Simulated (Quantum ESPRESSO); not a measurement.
# Bands by layer and vacuum level of the (100) face of NaBi (slab Na3Bi2), part 3 of 7

Aim: the bands that angle-resolved photoemission would see on the (100) face of NaBi (slab Na3Bi2), and the vacuum level.

Quantum ESPRESSO 7.5; DFT, PBEsol, plane waves, norm-conserving PseudoDojo pseudopotentials, scalar-relativistic (the session's first sound run).

So far. Step 2 (The crystal that the slab is cut from): The run ends at a pressure of -0.60 GPa.

## Step 4: Self-consistent run

The self-consistent run comes first.

File scf.in:

```
&control
  calculation = 'scf'
  prefix = 'pes'
  outdir = './tmp'
  pseudo_dir = './pp'
  tprnfor = .true.
/
&system
  ibrav = 0
  nat = 5
  ntyp = 2
  ecutwfc = 88.0
  ecutrho = 352.0
  occupations = 'smearing'
  nbnd = 37
  smearing = 'fd'
  degauss = 0.00367
/
&electrons
  conv_thr = 5e-09
  mixing_beta = 0.3
  electron_maxstep = 120
  mixing_mode = 'local-TF'
/
ATOMIC_SPECIES
Na 22.9898 Na.upf
Bi 208.9804 Bi.upf
CELL_PARAMETERS angstrom
 3.405203480 0.000000000 0.000000000
 0.000000000 4.867139050 0.000000000
 0.000000000 0.000000000 22.810405880
ATOMIC_POSITIONS crystal
Na 0.500000000 0.500000000 0.640023330
Bi 1.000000000 1.000000000 0.575211460
Na 0.500000000 0.500000000 0.500000000
Bi 1.000000000 1.000000000 0.424788540
Na 0.500000000 0.500000000 0.359976670
K_POINTS automatic
12 8 1 0 0 0
```

On the command line:

```
$ OMP_NUM_THREADS=1 mpirun -n 8 pw.x -nk 8 -in scf.in > scf.out
```

The program printed:

```text
[banner, memory and clock lines left out]
Program PWSCF v.7.5 starts

          URL

     Message from routine setup:
     using ibrav=0 with symmetry is DISCOURAGED, use correct ibrav instead

     G-vector sticks info

     bravais-lattice index     =            0
     lattice parameter (alat)  =       6.4349  a.u.
     unit-cell volume          =    2551.2113 (a.u.)^3
     number of atoms/cell      =            5
     number of atomic types    =            2
     number of electrons       =        57.00
     number of Kohn-Sham states=           37
     kinetic-energy cutoff     =      88.0000  Ry
     charge density cutoff     =     352.0000  Ry
     scf convergence threshold =      5.0E-09
     mixing beta               =       0.3000
     number of iterations used =            8  local-TF  mixing
     Exchange-correlation= PBESOL
                           (   1   4  10   8   0   0   0)

     celldm(1)=   6.434902  celldm(2)=   0.000000  celldm(3)=   0.000000
     celldm(4)=   0.000000  celldm(5)=   0.000000  celldm(6)=   0.000000

     crystal axes: (cart. coord. in units of alat)
               a(1) = (   1.000000   0.000000   0.000000 )
               a(2) = (   0.000000   1.429324   0.000000 )
               a(3) = (   0.000000   0.000000   6.698691 )

     reciprocal axes: (cart. coord. in units 2 pi/alat)
               b(1) = (  1.000000  0.000000  0.000000 )
               b(2) = (  0.000000  0.699631  0.000000 )
               b(3) = (  0.000000  0.000000  0.149283 )

     PseudoPot. # 1 for Na read from file:
     ./pp/Na.upf
     Pseudo is Norm-conserving, Zval =  9.0
     Generated using ONCVPSP code by D. R. Hamann
     Using radial grid of 2016 points,  4 beta functions with:
                l(1) =   0
                l(2) =   0
                l(3) =   1
                l(4) =   1

     PseudoPot. # 2 for Bi read from file:
     ./pp/Bi.upf
     Pseudo is Norm-conserving + core correction, Zval = 15.0
     Generated using ONCVPSP code by D. R. Hamann
     Using radial grid of 1472 points,  6 beta functions with:
                l(1) =   0
                l(2) =   0
                l(3) =   1
                l(4) =   1
                l(5) =   2
                l(6) =   2

     atomic species   valence    mass     pseudopotential
     Na                9.00    22.98980     Na( 1.00)
     Bi               15.00   208.98040     Bi( 1.00)

      8 Sym. Ops., with inversion, found

   Cartesian axes

     site n.     atom                  positions (alat units)
         1        Na     tau(   1) = (   0.5000000   0.7146620   4.2873185  )
         2        Bi     tau(   2) = (   1.0000000   1.4293240   3.8531638  )
         3        Na     tau(   3) = (   0.5000000   0.7146620   3.3493455  )
         4        Bi     tau(   4) = (   1.0000000   1.4293240   2.8455272  )
         5        Na     tau(   5) = (   0.5000000   0.7146620   2.4113725  )

     number of k points=    35  Fermi-Dirac smearing, width (Ry)=  0.0037
                       cart. coord. in units 2pi/alat
        k(    1) = (   0.0000000   0.0000000   0.0000000), wk =   0.0208333
        k(    2) = (   0.0000000   0.0874539   0.0000000), wk =   0.0416667
        k(    3) = (   0.0000000   0.1749079   0.0000000), wk =   0.0416667
        k(    4) = (   0.0000000   0.2623618   0.0000000), wk =   0.0416667
        k(    5) = (   0.0000000  -0.3498157   0.0000000), wk =   0.0208333
        k(    6) = (   0.0833333   0.0000000   0.0000000), wk =   0.0416667
        k(    7) = (   0.0833333   0.0874539   0.0000000), wk =   0.0833333
        k(    8) = (   0.0833333   0.1749079   0.0000000), wk =   0.0833333
        k(    9) = (   0.0833333   0.2623618   0.0000000), wk =   0.0833333
        k(   10) = (   0.0833333  -0.3498157   0.0000000), wk =   0.0416667
        k(   11) = (   0.1666667   0.0000000   0.0000000), wk =   0.0416667
        k(   12) = (   0.1666667   0.0874539   0.0000000), wk =   0.0833333
        k(   13) = (   0.1666667   0.1749079   0.0000000), wk =   0.0833333
        k(   14) = (   0.1666667   0.2623618   0.0000000), wk =   0.0833333
        k(   15) = (   0.1666667  -0.3498157   0.0000000), wk =   0.0416667
        k(   16) = (   0.2500000   0.0000000   0.0000000), wk =   0.0416667
[...]
k(   28) = (   0.4166667   0.1749079   0.0000000), wk =   0.0833333
        k(   29) = (   0.4166667   0.2623618   0.0000000), wk =   0.0833333
        k(   30) = (   0.4166667  -0.3498157   0.0000000), wk =   0.0416667
        k(   31) = (  -0.5000000   0.0000000   0.0000000), wk =   0.0208333
        k(   32) = (  -0.5000000   0.0874539   0.0000000), wk =   0.0416667
        k(   33) = (  -0.5000000   0.1749079   0.0000000), wk =   0.0416667
        k(   34) = (  -0.5000000   0.2623618   0.0000000), wk =   0.0416667
        k(   35) = (  -0.5000000  -0.3498157   0.0000000), wk =   0.0208333

     Dense  grid:   284597 G-vectors     FFT dimensions: (  40,  60, 270)

     Initial potential from superposition of free atoms

     starting charge      56.9792, renormalised to      57.0000

     negative rho (up, down):  1.395E-05 0.000E+00
     Starting wfcs are   33 randomized atomic wfcs +    4 random wfcs

     per-process dynamical memory:   270.6 Mb

     Self-consistent Calculation

     iteration #  1     ecut=    88.00 Ry     beta= 0.30
     Davidson diagonalization with overlap
     ethr =  1.00E-02,  avg # of iterations =  5.5

     Threshold (ethr) on eigenvalues was too large:
     Diagonalizing with lowered threshold

     Davidson diagonalization with overlap
     ethr =  3.87E-04,  avg # of iterations =  3.0

     total energy              =    -601.61967598 Ry
     estimated scf accuracy    <       0.21664046 Ry

     iteration #  2     ecut=    88.00 Ry     beta= 0.30
     Davidson diagonalization with overlap
     ethr =  3.80E-04,  avg # of iterations =  2.3

     negative rho (up, down):  5.474E-06 0.000E+00

     total energy              =    -601.55862142 Ry
     estimated scf accuracy    <       0.16925075 Ry

     iteration #  3     ecut=    88.00 Ry     beta= 0.30
     Davidson diagonalization with overlap
     ethr =  2.97E-04,  avg # of iterations =  6.8

     total energy              =    -601.57831249 Ry
     estimated scf accuracy    <       0.01772260 Ry

     iteration #  4     ecut=    88.00 Ry     beta= 0.30
     Davidson diagonalization with overlap
     ethr =  3.11E-05,  avg # of iterations =  5.4

     total energy              =    -601.57698886 Ry
     estimated scf accuracy    <       0.01352435 Ry

[...]
estimated scf accuracy    <       0.00000067 Ry

     iteration # 15     ecut=    88.00 Ry     beta= 0.30
     Davidson diagonalization with overlap
     ethr =  9.95E-10,  avg # of iterations =  4.7

     negative rho (up, down):  2.985E-05 0.000E+00

     total energy              =    -601.57535251 Ry
     estimated scf accuracy    <       0.00000002 Ry

     iteration # 16     ecut=    88.00 Ry     beta= 0.30
     Davidson diagonalization with overlap
     ethr =  2.85E-11,  avg # of iterations =  3.6

     negative rho (up, down):  9.715E-07 0.000E+00

     total energy              =    -601.57535249 Ry
     estimated scf accuracy    <       0.00000001 Ry

     iteration # 17     ecut=    88.00 Ry     beta= 0.30
     Davidson diagonalization with overlap
     ethr =  2.34E-11,  avg # of iterations =  3.0

     End of self-consistent calculation

          k = 0.0000 0.0000 0.0000 ( 35637 PWs)   bands (ev):

   -51.7761 -51.7761 -51.2933 -23.9104 -23.9084 -23.8502 -23.8502 -23.8394
   -23.8394 -23.4142 -23.3760 -23.3720 -21.4176 -21.3811 -21.2872 -21.2635
   -21.2631 -21.2627 -21.2362 -21.2322 -21.2298 -21.2089 -10.4668  -9.7244
    -2.3052  -0.6206  -0.2998   0.1555   1.1236   2.2670   2.4710   3.0655
     3.4199   4.3020   4.4232   4.8294   5.1708

          k = 0.0000 0.0875 0.0000 ( 35597 PWs)   bands (ev):

   -51.7761 -51.7761 -51.2933 -23.9103 -23.9084 -23.8502 -23.8502 -23.8395
   -23.8395 -23.4142 -23.3761 -23.3720 -21.4176 -21.3810 -21.2873 -21.2640
   -21.2627 -21.2625 -21.2364 -21.2322 -21.2299 -21.2085 -10.4412  -9.7032
    -2.2435  -1.2184  -0.5481   0.0285   1.4981   2.5595   2.7786   3.5065
     3.6524   4.4156   4.4505   4.5055   5.1208

          k = 0.0000 0.1749 0.0000 ( 35583 PWs)   bands (ev):

   -51.7761 -51.7761 -51.2933 -23.9101 -23.9082 -23.8503 -23.8503 -23.8399
   -23.8399 -23.4141 -23.3764 -23.3720 -21.4175 -21.3808 -21.2874 -21.2654
   -21.2627 -21.2612 -21.2369 -21.2321 -21.2299 -21.2075 -10.3773  -9.6508
    -2.0809  -2.0698  -1.2294   0.1874   1.7676   2.6367   3.4617   3.7981
     4.0941   4.4055   4.5187   5.0442   5.2534

          k = 0.0000 0.2624 0.0000 ( 35632 PWs)   bands (ev):

   -51.7761 -51.7761 -51.2933 -23.9100 -23.9081 -23.8503 -23.8503 -23.8403
   -23.8402 -23.4140 -23.3767 -23.3721 -21.4175 -21.3806 -21.2876 -21.2668
   -21.2628 -21.2599 -21.2373 -21.2320 -21.2300 -21.2065 -10.3104  -9.5962
    -2.6632  -1.8905  -1.7591   0.4689   1.7756   2.5024   3.2359   4.0290
     4.2586   4.5905   4.7510   5.0814   5.3657

          k = 0.0000-0.3498 0.0000 ( 35536 PWs)   bands (ev):

[...]
4.1804   4.6215   4.9672   5.0762   5.1257

          k = 0.0833 0.0000 0.0000 ( 35633 PWs)   bands (ev):

[...]
3.4413   3.5088   4.2189   4.4039   4.9180

          k = 0.0833 0.0875 0.0000 ( 35612 PWs)   bands (ev):

[...]
3.6046   3.6593   4.2524   4.5496   4.5910

          k = 0.0833 0.1749 0.0000 ( 35595 PWs)   bands (ev):

[...]
3.9680   4.1794   4.2517   4.5370   5.1414

          k = 0.0833 0.2624 0.0000 ( 35595 PWs)   bands (ev):

[...]
4.1080   4.3650   4.3901   4.8372   5.1767

          k = 0.0833-0.3498 0.0000 ( 35596 PWs)   bands (ev):

[...]
4.1879   4.2658   4.4498   5.0650   5.2138

          k = 0.1667 0.0000 0.0000 ( 35567 PWs)   bands (ev):

[...]
2.8535   3.5270   3.7746   4.6457   5.1792

          k = 0.1667 0.0875 0.0000 ( 35592 PWs)   bands (ev):

[...]
3.2151   3.8608   4.0712   4.7666   4.8408

          k = 0.1667 0.1749 0.0000 ( 35601 PWs)   bands (ev):

[...]
3.8173   4.1913   4.4482   4.7738   5.3917

          k = 0.1667 0.2624 0.0000 ( 35570 PWs)   bands (ev):

[...]
3.6095   4.3804   4.6260   5.0867   5.4325

          k = 0.1667-0.3498 0.0000 ( 35604 PWs)   bands (ev):

[...]
3.7424   4.4640   4.5182   5.3325   5.4763

          k = 0.2500 0.0000 0.0000 ( 35519 PWs)   bands (ev):

[...]
3.2369   3.8793   4.2147   5.0563   5.6029

          k = 0.2500 0.0875 0.0000 ( 35567 PWs)   bands (ev):

[...]
k = 0.2500 0.1749 0.0000 ( 35577 PWs)   bands (ev):

[...]
k = 0.2500 0.2624 0.0000 ( 35588 PWs)   bands (ev):

[...]
k = 0.2500-0.3498 0.0000 ( 35562 PWs)   bands (ev):

[...]
k = 0.3333 0.0000 0.0000 ( 35549 PWs)   bands (ev):

[...]
k = 0.3333 0.0875 0.0000 ( 35554 PWs)   bands (ev):

[...]
k = 0.3333 0.1749 0.0000 ( 35529 PWs)   bands (ev):

[...]
k = 0.3333 0.2624 0.0000 ( 35535 PWs)   bands (ev):

[...]
k = 0.3333-0.3498 0.0000 ( 35574 PWs)   bands (ev):

[...]
k = 0.4167 0.0000 0.0000 ( 35530 PWs)   bands (ev):

[...]
k = 0.4167 0.0875 0.0000 ( 35533 PWs)   bands (ev):

[...]
k = 0.4167 0.1749 0.0000 ( 35479 PWs)   bands (ev):

[...]
4.2806   4.5769   4.9738   5.5036   5.5280

          k = 0.4167 0.2624 0.0000 ( 35518 PWs)   bands (ev):

[...]
4.0510   4.5745   4.6463   5.5145   5.5814

          k = 0.4167-0.3498 0.0000 ( 35540 PWs)   bands (ev):

[...]
3.8707   4.5316   4.6464   5.5960   5.8908

          k =-0.5000 0.0000 0.0000 ( 35584 PWs)   bands (ev):

[...]
4.0978   5.0193   5.0609   5.4584   5.8368

          k =-0.5000 0.0875 0.0000 ( 35540 PWs)   bands (ev):

[...]
4.2347   4.5622   5.2260   5.3472   5.5846

          k =-0.5000 0.1749 0.0000 ( 35508 PWs)   bands (ev):

[...]
4.1448   4.5114   4.8947   5.3052   5.8652

          k =-0.5000 0.2624 0.0000 ( 35494 PWs)   bands (ev):

   -51.7737 -51.7737 -51.2910 -23.9050 -23.9032 -23.8987 -23.8986 -23.8346
   -23.8346 -23.4213 -23.4088 -23.3709 -21.3502 -21.3198 -21.2982 -21.2952
   -21.2910 -21.2587 -21.2315 -21.2076 -21.1810 -21.1786  -8.7906  -8.0783
    -2.5773  -1.8104  -0.5601  -0.1045   0.2631   2.5609   2.8548   3.7294
     4.1601   4.3550   5.1022   5.1377   5.7923

          k =-0.5000-0.3498 0.0000 ( 35552 PWs)   bands (ev):

   -51.7737 -51.7737 -51.2910 -23.9051 -23.9032 -23.8986 -23.8986 -23.8347
   -23.8347 -23.4213 -23.4088 -23.3711 -21.3499 -21.3197 -21.2980 -21.2958
   -21.2911 -21.2586 -21.2315 -21.2074 -21.1806 -21.1782  -8.7725  -8.0595
    -2.5155  -1.7605  -0.7462  -0.0521   0.0770   2.6111   2.6706   3.5288
     4.2281   4.4171   5.0005   5.4783   5.5382

     the Fermi energy is     1.0061 ev

!    total energy              =    -601.57535241 Ry
     estimated scf accuracy    <          1.8E-09 Ry
     smearing contrib. (-TS)   =      -0.00099469 Ry
     internal energy E=F+TS    =    -601.57435772 Ry

     The total energy is F=E-TS. E is the sum of the following terms:
     one-electron contribution =   -2491.67824927 Ry
     hartree contribution      =    1252.93433349 Ry
     xc contribution           =    -126.38749849 Ry
     ewald contribution        =     763.55705655 Ry

     convergence has been achieved in  17 iterations

     Forces acting on atoms (cartesian axes, Ry/au):

     atom    1 type  1   force =     0.00000000    0.00000000   -0.00050635
     atom    2 type  2   force =     0.00000000    0.00000000    0.00226988
     atom    3 type  1   force =     0.00000000    0.00000000    0.00000000
     atom    4 type  2   force =     0.00000000    0.00000000   -0.00226988
     atom    5 type  1   force =     0.00000000    0.00000000    0.00050635

     Total force =     0.003289     Total SCF correction =     0.000293

     XML data file, charge density, pseudopotentials, collected wavefunctions

                                        0.00s GPU  (     552 calls)
```

Run time: 3.3 min. Hardware: 8 MPI ranks of Arm Neoverse V2, shared host.

This step gave:

```yaml
free_energy: -8184.8496 eV
fermi_energy: 1.006 eV
```

## Step 5: Planar potential and vacuum level

pp.x writes the bare plus Hartree potential and average.x takes its planar mean, whose flat part in the vacuum is the vacuum level.

File pp.in:

```
&inputpp
  prefix = 'pes'
  outdir = './tmp'
  filplot = 'v.dat'
  plot_num = 11
/
```

File average.in:

```
1
v.dat
1.0
400
3
3.779
```

On the command line:

```
$ OMP_NUM_THREADS=1 pp.x -in pp.in > pp.out
$ OMP_NUM_THREADS=1 average.x < average.in > average.out
```

The program printed:

```text
[banner, memory and clock lines left out]
Program POST-PROC v.7.5 starts

          URL

     ./tmp/pes.save/

     IMPORTANT: XC functional enforced from input :
     Exchange-correlation= PBESOL
                           (   1   4  10   8   0   0   0)
     Any further DFT definition will be discarded
     Please, verify this is what you really want

     G-vector sticks info

     Calling punch_plot, plot_num =  11
     Writing data to file  v.dat
     Message from routine chdens:
     namelist plot not found or invalid, exiting
```

It took 1.9 s on 1 MPI rank.

Numbers from this step:

```
work function, upper face : 2.425 eV
work function, lower face : 2.425 eV
```

The planar mean, electrostatic potential oscillates, so the rows of the table below give means over windows of 2.17 Å about each position, cut where the curve ends. Its maxima inside the range that stand out by 2 % of the span (Å: eV): 8.7: -2.23, 10.8: -0.799, 12.0: -0.799, 14.1: -2.23. Its minima: 8.3: -3.42, 9.7: -9.46, 11.4: -3.03, 13.1: -9.46, 14.5: -3.42.

From the Fermi level. The planar mean, electrostatic potential by z; means over each step:

z (Å), planar mean, electrostatic potential (eV) and a bar from the least value:
```
     1.08       2.42 ##############################
     3.25       2.42 ##############################
     5.42       2.34 ##############################
     7.59      -0.34 ###################
     9.77      -5.27 
    11.93      -3.11 ########
    14.11      -4.23 ####
    16.27       1.86 ############################
    18.45       2.41 ##############################
    20.62       2.42 ##############################
```

[end of part 3 of 7]

[Logs are printed without paths, hosts, clocks, repeated set-up lines and the standing remarks that a program may print on its own settings, such as how far it seeks lower states.]

[Hosts, paths, dates, database ids (printed as entryN), source tags and the programs' standing remarks are cut or masked in the printed files.]

[Maps of the electrostatic potential energy from the unnamed code leave out the sawtooth potential of an applied field or a dipole correction, so their vacuum need not be flat; work functions include it.]
